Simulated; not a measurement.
**AlN (P6_3mc): Ta_Al, q = +2**

Wanted: the geometry of Ta_Al at charge +2 in AlN (P6_3mc), and the states that it brings. We take a cell of 72 host atoms with 1 Al taken out and 1 Ta put in.

Program: an electronic-structure code. Level of theory: plane-wave PAW DFT, r2SCAN; relaxation and single points of a defect supercell at fixed charge in a uniform background. Results are calculated unless marked as measured.

## 1. The structure

The cell holds 72 atoms: 35 Al, 36 N and 1 Ta. Its edges and angles: a = 9.320 Å, b = 9.320 Å, c = 9.956 Å, α = 90.0°, β = 90.0°, γ = 120.0°. It derives from AlN (space group P6_3mc). Nearest the centre at fractional (0.444, 0.556, 0.500): Ta34 at 0.00 Å, N11 at 1.89 Å, N43 at 1.89 Å, N35 at 1.89 Å, N40 at 1.90 Å, Al9 at 3.07 Å, Al13 at 3.07 Å, Al41 at 3.07 Å. The cell carries charge +2.

Coordinates:

```xyz
72
Lattice="9.3196 0.0000 0.0000 -4.6598 8.0710 0.0000 0.0000 0.0000 9.9565" Properties=species:S:1:pos:R:3 pbc="T T T"
Al    1.5533    0.8968    2.4852
Al    0.0000    1.7936    4.9743
N     1.5533    0.8968    4.3848
N     0.0000    1.7936    1.8957
Al    1.5533    0.8968    7.4634
Al    0.0000    1.7936    9.9525
N     1.5533    0.8968    9.3631
N     0.0000    1.7936    6.8739
Al    0.0000    3.5871    2.4852
Al   -1.5533    4.4839    4.9743
N     0.0000    3.5871    4.3848
N    -1.5533    4.4839    1.8957
Al    0.0000    3.5871    7.4634
Al   -1.5533    4.4839    9.9525
N     0.0000    3.5871    9.3631
N    -1.5533    4.4839    6.8739
Al   -1.5533    6.2774    2.4852
Al   -3.1065    7.1742    4.9743
N    -1.5533    6.2774    4.3848
N    -3.1065    7.1742    1.8957
Al   -1.5533    6.2774    7.4634
Al   -3.1065    7.1742    9.9525
N    -1.5533    6.2774    9.3631
N    -3.1065    7.1742    6.8739
Al    4.6598    0.8968    2.4852
Al    3.1065    1.7936    4.9743
N     4.6598    0.8968    4.3848
N     3.1065    1.7936    1.8957
Al    4.6598    0.8968    7.4634
Al    3.1065    1.7936    9.9525
N     4.6598    0.8968    9.3631
N     3.1065    1.7936    6.8739
Al    3.1065    3.5871    2.4852
Ta    1.5533    4.4839    4.9743
N     3.1065    3.5871    4.3848
N     1.5533    4.4839    1.8957
Al    3.1065    3.5871    7.4634
Al    1.5533    4.4839    9.9525
N     3.1065    3.5871    9.3631
N     1.5533    4.4839    6.8739
Al    1.5533    6.2774    2.4852
Al    0.0000    7.1742    4.9743
N     1.5533    6.2774    4.3848
N     0.0000    7.1742    1.8957
Al    1.5533    6.2774    7.4634
Al    0.0000    7.1742    9.9525
N     1.5533    6.2774    9.3631
N     0.0000    7.1742    6.8739
Al    7.7663    0.8968    2.4852
Al    6.2130    1.7936    4.9743
N     7.7663    0.8968    4.3848
N     6.2130    1.7936    1.8957
Al    7.7663    0.8968    7.4634
Al    6.2130    1.7936    9.9525
N     7.7663    0.8968    9.3631
N     6.2130    1.7936    6.8739
Al    6.2130    3.5871    2.4852
Al    4.6598    4.4839    4.9743
N     6.2130    3.5871    4.3848
N     4.6598    4.4839    1.8957
Al    6.2130    3.5871    7.4634
Al    4.6598    4.4839    9.9525
N     6.2130    3.5871    9.3631
N     4.6598    4.4839    6.8739
Al    4.6598    6.2774    2.4852
Al    3.1065    7.1742    4.9743
N     4.6598    6.2774    4.3848
N     3.1065    7.1742    1.8957
Al    4.6598    6.2774    7.4634
Al    3.1065    7.1742    9.9525
N     4.6598    6.2774    9.3631
N     3.1065    7.1742    6.8739
```

Known beforehand: the electronic dielectric constant, (4.49, 4.49, 4.72), and the static one, (8.15, 8.15, 9.65), computed on the host (DFPT, PBEsol, on the r2SCAN cell), and a cell off the functional's own equilibrium shifts the ionic part.

The cell's shortest repeat is 9.3 Å.

## 2. Geometry, r2SCAN

Random displacements of about 0.05 Å break the site symmetry at the start, so that the relaxation can reach a distorted minimum if there is one. Forces are taken at one point at (¼, ¼, ¼). The cell holds 2 electrons fewer than the neutral one, with a uniform background that keeps it neutral on the whole.

The input, qp2.relax/input.yaml:

```yaml
crystal:
  lattice:
    - [9.31956554, 9.0e-08, 0.0]
    - [-4.65978284, 8.07098046, 0.0]
    - [0.0, 0.0, 9.95647772]
  atoms:
    - { symbol: Al, position: [0.22222222, 0.11111111, 0.24960167] }
    - { symbol: Al, position: [0.11111111, 0.22222222, 0.49960167] }
    - { symbol: "N", position: [0.22222222, 0.11111111, 0.44039833] }
    - { symbol: "N", position: [0.11111111, 0.22222222, 0.19039833] }
    - { symbol: Al, position: [0.22222222, 0.11111111, 0.74960167] }
    - { symbol: Al, position: [0.11111111, 0.22222222, 0.99960167] }
    - { symbol: "N", position: [0.22222222, 0.11111111, 0.94039833] }
    - { symbol: "N", position: [0.11111111, 0.22222222, 0.69039833] }
    - { symbol: Al, position: [0.22222222, 0.44444444, 0.24960167] }
    - { symbol: Al, position: [0.11111111, 0.55555556, 0.49960167] }
    - { symbol: "N", position: [0.22222222, 0.44444444, 0.44039833] }
    - { symbol: "N", position: [0.11111111, 0.55555556, 0.19039833] }
    - { symbol: Al, position: [0.22222222, 0.44444444, 0.74960167] }
    - { symbol: Al, position: [0.11111111, 0.55555556, 0.99960167] }
    - { symbol: "N", position: [0.22222222, 0.44444444, 0.94039833] }
    - { symbol: "N", position: [0.11111111, 0.55555556, 0.69039833] }
    - { symbol: Al, position: [0.22222222, 0.77777778, 0.24960167] }
    - { symbol: Al, position: [0.11111111, 0.88888889, 0.49960167] }
    - { symbol: "N", position: [0.22222222, 0.77777778, 0.44039833] }
    - { symbol: "N", position: [0.11111111, 0.88888889, 0.19039833] }
    - { symbol: Al, position: [0.22222222, 0.77777778, 0.74960167] }
    - { symbol: Al, position: [0.11111111, 0.88888889, 0.99960167] }
    - { symbol: "N", position: [0.22222222, 0.77777778, 0.94039833] }
    - { symbol: "N", position: [0.11111111, 0.88888889, 0.69039833] }
    - { symbol: Al, position: [0.55555556, 0.11111111, 0.24960167] }
    - { symbol: Al, position: [0.44444444, 0.22222222, 0.49960167] }
    - { symbol: "N", position: [0.55555556, 0.11111111, 0.44039833] }
    - { symbol: "N", position: [0.44444444, 0.22222222, 0.19039833] }
    - { symbol: Al, position: [0.55555556, 0.11111111, 0.74960167] }
    - { symbol: Al, position: [0.44444444, 0.22222222, 0.99960167] }
    - { symbol: "N", position: [0.55555556, 0.11111111, 0.94039833] }
    - { symbol: "N", position: [0.44444444, 0.22222222, 0.69039833] }
    - { symbol: Al, position: [0.55555556, 0.44444444, 0.24960167] }
    - { symbol: Ta, position: [0.44444444, 0.55555556, 0.49960167] }
    - { symbol: "N", position: [0.55555556, 0.44444444, 0.44039833] }
    - { symbol: "N", position: [0.44444444, 0.55555556, 0.19039833] }
    - { symbol: Al, position: [0.55555556, 0.44444444, 0.74960167] }
    - { symbol: Al, position: [0.44444444, 0.55555556, 0.99960167] }
    - { symbol: "N", position: [0.55555556, 0.44444444, 0.94039833] }
    - { symbol: "N", position: [0.44444444, 0.55555556, 0.69039833] }
    - { symbol: Al, position: [0.55555556, 0.77777778, 0.24960167] }
    - { symbol: Al, position: [0.44444444, 0.88888889, 0.49960167] }
    - { symbol: "N", position: [0.55555556, 0.77777778, 0.44039833] }
    - { symbol: "N", position: [0.44444444, 0.88888889, 0.19039833] }
    - { symbol: Al, position: [0.55555556, 0.77777778, 0.74960167] }
    - { symbol: Al, position: [0.44444444, 0.88888889, 0.99960167] }
    - { symbol: "N", position: [0.55555556, 0.77777778, 0.94039833] }
    - { symbol: "N", position: [0.44444444, 0.88888889, 0.69039833] }
    - { symbol: Al, position: [0.88888889, 0.11111111, 0.24960167] }
    - { symbol: Al, position: [0.77777778, 0.22222222, 0.49960167] }
    - { symbol: "N", position: [0.88888889, 0.11111111, 0.44039833] }
    - { symbol: "N", position: [0.77777778, 0.22222222, 0.19039833] }
    - { symbol: Al, position: [0.88888889, 0.11111111, 0.74960167] }
    - { symbol: Al, position: [0.77777778, 0.22222222, 0.99960167] }
    - { symbol: "N", position: [0.88888889, 0.11111111, 0.94039833] }
    - { symbol: "N", position: [0.77777778, 0.22222222, 0.69039833] }
    - { symbol: Al, position: [0.88888889, 0.44444444, 0.24960167] }
    - { symbol: Al, position: [0.77777778, 0.55555556, 0.49960167] }
    - { symbol: "N", position: [0.88888889, 0.44444444, 0.44039833] }
    - { symbol: "N", position: [0.77777778, 0.55555556, 0.19039833] }
    - { symbol: Al, position: [0.88888889, 0.44444444, 0.74960167] }
    - { symbol: Al, position: [0.77777778, 0.55555556, 0.99960167] }
    - { symbol: "N", position: [0.88888889, 0.44444444, 0.94039833] }
    - { symbol: "N", position: [0.77777778, 0.55555556, 0.69039833] }
    - { symbol: Al, position: [0.88888889, 0.77777778, 0.24960167] }
    - { symbol: Al, position: [0.77777778, 0.88888889, 0.49960167] }
    - { symbol: "N", position: [0.88888889, 0.77777778, 0.44039833] }
    - { symbol: "N", position: [0.77777778, 0.88888889, 0.19039833] }
    - { symbol: Al, position: [0.88888889, 0.77777778, 0.74960167] }
    - { symbol: Al, position: [0.77777778, 0.88888889, 0.99960167] }
    - { symbol: "N", position: [0.88888889, 0.77777778, 0.94039833] }
    - { symbol: "N", position: [0.77777778, 0.88888889, 0.69039833] }
  host:
    repeats: [3, 3, 2]
    atoms:
      - { symbol: Al, position: [0.66666667, 0.33333333, 0.49920333] }
      - { symbol: Al, position: [0.33333333, 0.66666667, 0.99920333] }
      - { symbol: "N", position: [0.66666667, 0.33333333, 0.88079667] }
      - { symbol: "N", position: [0.33333333, 0.66666667, 0.38079667] }
total_charge: 2
basis:
  ecutwfc: 500
  xc_grid: 2
hamiltonian:
  xc: r2scan
  pseudopotentials: { kind: paw, paw: { folder: soft_1 } }
kpoints:
  mp_grid: { grid: [1, 1, 1], shift: [0.25, 0.25, 0.25] }
scf:
  occupations: { method: fixed }
  max_iter: 80
output:
  forces: true
  charged_corrections:
    epsilon: [4.49, 4.49, 4.72]
    static_epsilon: [8.15, 8.15, 9.65]
    defect_position: [0.444444, 0.555556, 0.499602]
relax:
  f_tol: 0.02
  max_steps: 80
  random_displacement: { amplitude: 0.05, seed: 8526 }
checkpoint:
  write: "../qp2.relax.run"
  compress: false
  write_wavefunctions: true
  write_every: 100000
```

On the command line:

```bash
dft run input.yaml --threads 4 --pin off --max-ram 7536MiB --backend cpu --events-out ev --progress --plain --runs-dir out
```

Numbers of over 12 decimals in the logs are rounded to 6 here.

What it wrote:

```text
[... repeated set-up lines and file paths are left out, and long positions are rounded to six places ...]
Engine: dft, aarch64-unknown-linux-gnu
Pseudopotentials: kind: paw
Pseudopotential: Al, paw, valence charge 3, recommended cutoff 500 eV (meta_gga), soft_1/Al.paw
Pseudopotential: N, paw, valence charge 5, recommended cutoff 500 eV (meta_gga), soft_1/N.paw
Pseudopotential: Ta, paw, valence charge 13, recommended cutoff 500 eV (meta_gga), soft_1/Ta.paw
Functional definition: r2SCAN
  parameter k0 = 0.174
  parameter k1 = 0.065
  parameter a1 = 4.9479
  exchange = r2scan_x(k0 = k0, k1 = k1, a1 = a1)
  correlation = r2scan_c
Crystal: 72 atoms, lattice volume = 748.907 Å³
Basis set: ecut = 500 eV, 18913 PW (Γ), exchange–correlation on 144×144×150 points (8 copies of the dense FFT grid, shifted against one another)
Bands: 220, of which v1, the nominal top of the filled ones, is band 148 counted from 1 (147 counted from 0)
Symmetry: 1 space group operations
k-points: 1
Non-local potential: Al, projectors of the file, l = 0: 2, l = 1: 2, l = 2: 1
Non-local potential: N, projectors of the file, l = 0: 2, l = 1: 2, l = 2: 1
Non-local potential: Ta, projectors of the file, l = 0: 3, l = 1: 2, l = 2: 2, l = 3: 1
PAW form: soft (Blöchl's): semilocal exchange-correlation on the pseudo side does not see the compensation charge
PAW frozen core: Al, regenerated for the run's functional (the file was generated under x = pbe(κ = 0.804, μ = 0.219515), c = pbe(β = 0.066725))
PAW frozen core: N, regenerated for the run's functional (the file was generated under x = pbe(κ = 0.804, μ = 0.219515), c = pbe(β = 0.066725))
PAW frozen core: Ta, regenerated for the run's functional (the file was generated under x = pbe(κ = 0.804, μ = 0.219515), c = pbe(β = 0.066725))
PAW one-centre angular grid: Al, 302 points (default); XC on 160 Gauss nodes
PAW one-centre angular grid: N, 302 points (default); XC on 160 Gauss nodes
PAW one-centre angular grid: Ta, 590 points (default); XC on 160 Gauss nodes
Initial density: superposition of atomic densities (chi_scale 0.1, normalization cell, long waves kept (reshape's long-wave potential 0.29 eV rms))
Initial wavefunctions: pseudopotential atomic-orbital guess
Functional: x = r2scan, c = r2scan; τ floored in thin density (d = 2e-4 eV/Å³)
SCF iter   1: F=—  HF=-42887.117957 eV  |F-HF|=—  |Δ(HF+E_count)|=         —  Δρ=1.41e-1  dr2=1.81e2  dr2_τ=2.02e1  ethr=3.10e-3  ⟨swp⟩=4.0  Hψ=746  notcnv=0  defer=70
preconditioner: auto → Resta (q_TF=auto, 2.337 Å⁻¹)  ε∞=3.4  [insulator: Δε(μ)=3.797 eV  Ē_g=15.004 eV  n_scr=162 (ndim 8)  ℏωp=23.0 eV  f_vac=0.000  ε∞_Penn≈3.4]
SCF iter   2: F=—  HF=-42841.291882 eV  |F-HF|=—  |Δ(HF+E_count)|=    4.58e1  Δρ=4.81e-2  dr2=1.30e1  dr2_τ=4.16e0  ethr=3.10e-3  ⟨swp⟩=4.0  Hψ=527  notcnv=0  defer=70
SCF iter   3: F=—  HF=-42844.953696 eV  |F-HF|=—  |Δ(HF+E_count)|=    3.66e0  Δρ=2.46e-2  dr2=3.13e0  dr2_τ=2.18e-1  ethr=3.10e-3  ⟨swp⟩=4.0  Hψ=308  notcnv=0  defer=70
SCF iter   4: F=—  HF=-42845.347475 eV  |F-HF|=—  |Δ(HF+E_count)|=   3.94e-1  Δρ=6.68e-3  dr2=4.53e-1  dr2_τ=1.11e-1  ethr=1.06e-3  ⟨swp⟩=3.0  Hψ=374  notcnv=0  defer=70
SCF iter   5: F=—  HF=-42845.270619 eV  |F-HF|=—  |Δ(HF+E_count)|=   7.69e-2  Δρ=1.67e-3  dr2=1.63e-2  dr2_τ=4.19e-3  ethr=1.53e-4  ⟨swp⟩=3.0  Hψ=304  notcnv=0  defer=70
SCF iter   6: F=—  HF=-42845.270122 eV  |F-HF|=—  |Δ(HF+E_count)|=   4.97e-4  Δρ=5.13e-4  dr2=1.31e-3  dr2_τ=1.62e-4  ethr=5.51e-6  ⟨swp⟩=2.0  Hψ=299  notcnv=0  defer=70
SCF iter   7: F=—  HF=-42845.270195 eV  |F-HF|=—  |Δ(HF+E_count)|=   7.34e-5  Δρ=1.36e-4  dr2=1.40e-4  dr2_τ=1.73e-5  ethr=4.44e-7  ⟨swp⟩=3.0  Hψ=409  notcnv=0  defer=70
SCF iter   8: F=—  HF=-42845.270187 eV  |F-HF|=—  |Δ(HF+E_count)|=   7.78e-6  Δρ=4.28e-5  dr2=1.27e-5  dr2_τ=1.89e-6  ethr=4.72e-8  ⟨swp⟩=2.0  Hψ=297  notcnv=0  defer=70
SCF iter   9: F=-42845.270186 eV  HF=-42845.270186 eV  |F-HF|=2.93e-7  |Δ(HF+E_count)|=   1.45e-6  Δρ=1.01e-5  dr2=7.19e-7  dr2_τ=8.93e-8  ethr=3.38e-9  ⟨swp⟩=3.0  Hψ=519  notcnv=0
SCF 1 converged in 9 iterations: F = -42845.270186 eV  dr2 = 7.19e-7
  greatest PAW one-centre occupation: 1.000 electrons in one spin orbital (limit 2), on the Ta atom at site 33 (counted from 0), in its partial waves of l = 0
relax step   1: F+E_penalty+E_count = -42845.27018565 eV  Δ(F+E_penalty+E_count) = +0.000e0 eV  max|allowed force component| = 3.282e0 eV/Å  Δτ_max = 0.0000 Å  (9 SCF iters, dr2 threshold 1.00e-5 eV, accepted)
[...]
relax step   2: F+E_penalty+E_count = -42847.53603218 eV  Δ(F+E_penalty+E_count) = -2.266e0 eV  max|allowed force component| = 1.286e0 eV/Å  Δτ_max = 0.0823 Å  (6 SCF iters, dr2 threshold 1.00e-4 eV, accepted)
relax step   3: F+E_penalty+E_count = -42848.25145059 eV  Δ(F+E_penalty+E_count) = -7.154e-1 eV  max|allowed force component| = 5.356e-1 eV/Å  Δτ_max = 0.0708 Å  (6 SCF iters, dr2 threshold 1.00e-4 eV, accepted)
relax step   4: F+E_penalty+E_count = -42848.26983293 eV  Δ(F+E_penalty+E_count) = -1.838e-2 eV  max|allowed force component| = 1.448e-1 eV/Å  Δτ_max = 0.0238 Å  (5 SCF iters, dr2 threshold 4.40e-5 eV, accepted)
relax step   5: F+E_penalty+E_count = -42848.27294650 eV  Δ(F+E_penalty+E_count) = -3.114e-3 eV  max|allowed force component| = 2.674e-2 eV/Å  Δτ_max = 0.0043 Å  (5 SCF iters, dr2 threshold 1.53e-6 eV, accepted)
relax step   6: F+E_penalty+E_count = -42848.27277065 eV  Δ(F+E_penalty+E_count) = +1.759e-4 eV  max|allowed force component| = 2.874e-2 eV/Å  Δτ_max = 0.0028 Å  (6 SCF iters, rejected (line search))
relax step   7: F+E_penalty+E_count = -42848.27294653 eV  Δ(F+E_penalty+E_count) = -3.741e-8 eV  max|allowed force component| = 2.676e-2 eV/Å  Δτ_max = 0.0000 Å  (5 SCF iters, accepted)
relax step   8: F+E_penalty+E_count = -42848.27276552 eV  Δ(F+E_penalty+E_count) = +1.810e-4 eV  max|allowed force component| = 2.906e-2 eV/Å  Δτ_max = 0.0028 Å  (6 SCF iters, rejected (line search))
[...]
relax step   9: F+E_penalty+E_count = -42848.27304467 eV  Δ(F+E_penalty+E_count) = -9.813e-5 eV  max|allowed force component| = 1.221e-2 eV/Å  Δτ_max = 0.0014 Å  (5 SCF iters, accepted)
NSCF: frozen V_eff on 1 k-points
the band table was solved once a step of the walk had ended and its energy, with any forces and stress, was formed, with the checks that follow a solve (1230 applications of the Hamiltonian). They found nothing against the state; [...]
iter 1 solved again at ethr=2.13e-11 eV; its pass at ethr=3.10e-3 eV (dr2=6.32e-8 eV) is discarded
SCF iter   1: F=—  HF=-42848.273045 eV  |F-HF|=—  |Δ(HF+E_count)|=         —  Δρ=2.75e-6  dr2=6.32e-8  dr2_τ=1.05e-8  ethr=2.13e-11  ⟨swp⟩=1.0  Hψ=610  notcnv=0
SCF iter   2: F=-42848.273045 eV  HF=-42848.273045 eV  |F-HF|=1.82e-9  |Δ(HF+E_count)|=   9.02e-9  Δρ=1.18e-6  dr2=1.07e-8  dr2_τ=1.64e-9  ethr=2.13e-11  ⟨swp⟩=3.0  Hψ=519  notcnv=0
SCF 10 converged in 2 iterations: F = -42848.273045 eV  dr2 = 1.07e-8
NSCF: frozen V_eff on 1 k-points
the band table was solved once a step of the walk had ended and its energy, with any forces and stress, was formed, with the checks that follow a solve (786 applications of the Hamiltonian). They found nothing against the state; [...]
SCF converged after 2 iterations
Free energy (F): -42848.273045 eV
Harris-Foulkes:  -42848.273045 eV  (|F-HF|=1.82e-9)
Internal energy: -42848.273045 eV  (E = F + TS)
E sigma→0 (E₀):  -42848.273045 eV
Fermi energy:    7.001989 eV
--- Per-component energies (eV) ---
  E_band       = 197.695257
  E_kinetic    = 6022.528881
  E_local      = -8868.782191  (includes V_loc(G=0)·N_el)
  E_nonlocal   = 1548.865742
  E_hartree    = 3344.822974
  E_xc         = -3718.767559
  E_vxc        = -4446.112831  (∫ρ·V_xc dr)
  E_paw        = -29635.550701  (= ΣΔE_a)
  E_vpaw       = -984.924409  (= ΣTr[D̂ρ^β])
  E_aug_tail   = 0.000529  (compensation charges beyond the density's cutoff)
  E_vtau       = 236.473722  (kinetic-family band-sum trace: ∫τ·v_τ [+ j·A + Jᵃ·Aᵃ] dr)
  E_ewald      = -11537.466066
  E_core_change = -3.924654  (= ΣΔE_core)
  E_smearing   = -0.000000  (= −TS)
  E_closure    = 0.000000  (closes the sum)
  E_deformation_potential = 35.125291  (in the stress; not in F)
  Σ components = -42848.273045   (vs F -42848.273045, Δ=0.00e0)
--- Forces (eV/Å), atoms counted from 1 ---
  atom   1  Al    -0.00000959     0.00015760     0.00022399
  atom   2  Al     0.00056901    -0.00005372    -0.00147117
  [... 6 atoms left out ...]
  atom   9  Al     0.00081284     0.00104054    -0.00056100
  [... 1 atom left out ...]
  atom  11  N     -0.00040876     0.00023547    -0.00047646
  [... 1 atom left out ...]
  atom  13  Al    -0.00366364    -0.00180346     0.00159092
  [... 20 atoms left out ...]
  atom  34  Ta    -0.00061273    -0.00051897     0.01209274
  atom  35  N     -0.00097129     0.00079063    -0.00091234
  [... 1 atom left out ...]
  atom  37  Al     0.00335052    -0.00128869     0.00181735
  [... 2 atoms left out ...]
  atom  40  N     -0.00001136    -0.00067334    -0.00451384
  atom  41  Al    -0.00058680    -0.00125449    -0.00053940
  [... 1 atom left out ...]
  atom  43  N     -0.00073328     0.00112388    -0.00135560
  [... 1 atom left out ...]
  atom  45  Al    -0.00002394     0.00387162     0.00201700
  [... 27 atoms left out ...]
  max |Σ_I F_I| component: 7.96e-3 eV/Å
--- Charged-cell corrections in eV (Makov–Payne, q = +2.000 e, ε = [8.150, 8.150, 9.650]) ---
  F (periodic)     = -42848.273045  (uncorrected; the corrections below are reported, never added to it)
  E_corr1          = +1.051110  (monopole, q²α_M/2ε̄L, of the cell on which ε is isotropic)
  F Makov-Payne    = -42847.221935  (F + E_corr1; no measured alignment; for a localised charge, not one spread in a band: unchecked)
  no potential alignment in this run, which stands beside a crystal: run the host's input off dft write-host-input, and read the two finished runs by dft place-levels (neither reads a slab, a wire or a sheet, whose cell leaves a vacuum)
--- Band table (eV) ---
  k-point 0: bands = ["-62.0270", "-28.0751", "-28.0668", "-28.0605", [... 212 left out ...] "18.0573", "18.0784", "18.1133", "18.1803"]
--- Relaxed structure (9 steps of the walk, 7 accepted, 0 SCFs on fresh bases) ---
  F+E_penalty+E_count = -42848.27304467 eV   max|allowed force component| = 1.221e-2 eV/Å
  atoms:
    - { symbol: Al, position: [0.222468, 0.110718, 0.248598] }
    - { symbol: Al, position: [0.106234, 0.215096, 0.500856] }
    [... 6 atoms left out ...]
    - { symbol: Al, position: [0.218295, 0.442578, 0.241538] }
    [... 1 atom left out ...]
    - { symbol: N, position: [0.215805, 0.441877, 0.437866] }
    [... 1 atom left out ...]
    - { symbol: Al, position: [0.215764, 0.441193, 0.754064] }
    [... 20 atoms left out ...]
    - { symbol: Ta, position: [0.445341, 0.555603, 0.494577] }
    - { symbol: N, position: [0.559882, 0.440996, 0.437799] }
    [... 1 atom left out ...]
    - { symbol: Al, position: [0.559789, 0.441142, 0.754159] }
    [... 2 atoms left out ...]
    - { symbol: N, position: [0.445406, 0.555665, 0.690158] }
    - { symbol: Al, position: [0.558348, 0.782636, 0.241560] }
    [... 1 atom left out ...]
    - { symbol: N, position: [0.559056, 0.785160, 0.437933] }
    [... 1 atom left out ...]
    - { symbol: Al, position: [0.559788, 0.785216, 0.754065] }
    [... 27 atoms left out ...]
```

The job ended after 1.7 min (4 threads of Arm Neoverse V2, shared host; peak memory 1.7 GiB; 6.6 min of CPU time).

(Continued in part 2 of 2.)

[Logs are printed without paths, hosts, clocks, repeated set-up lines and the standing remarks that a program may print on its own settings, such as how far it seeks lower states.]

[Hosts, paths, dates, database ids (printed as entryN), source tags and the programs' standing remarks are cut or masked in the printed files.]

[A defect's name tells the site on which it was built; relaxed atoms can leave that site.]

[For some hosts the program warned that the k-mesh of the response run may be too coarse for force constants and the static dielectric constant; such warnings are not shown here.]
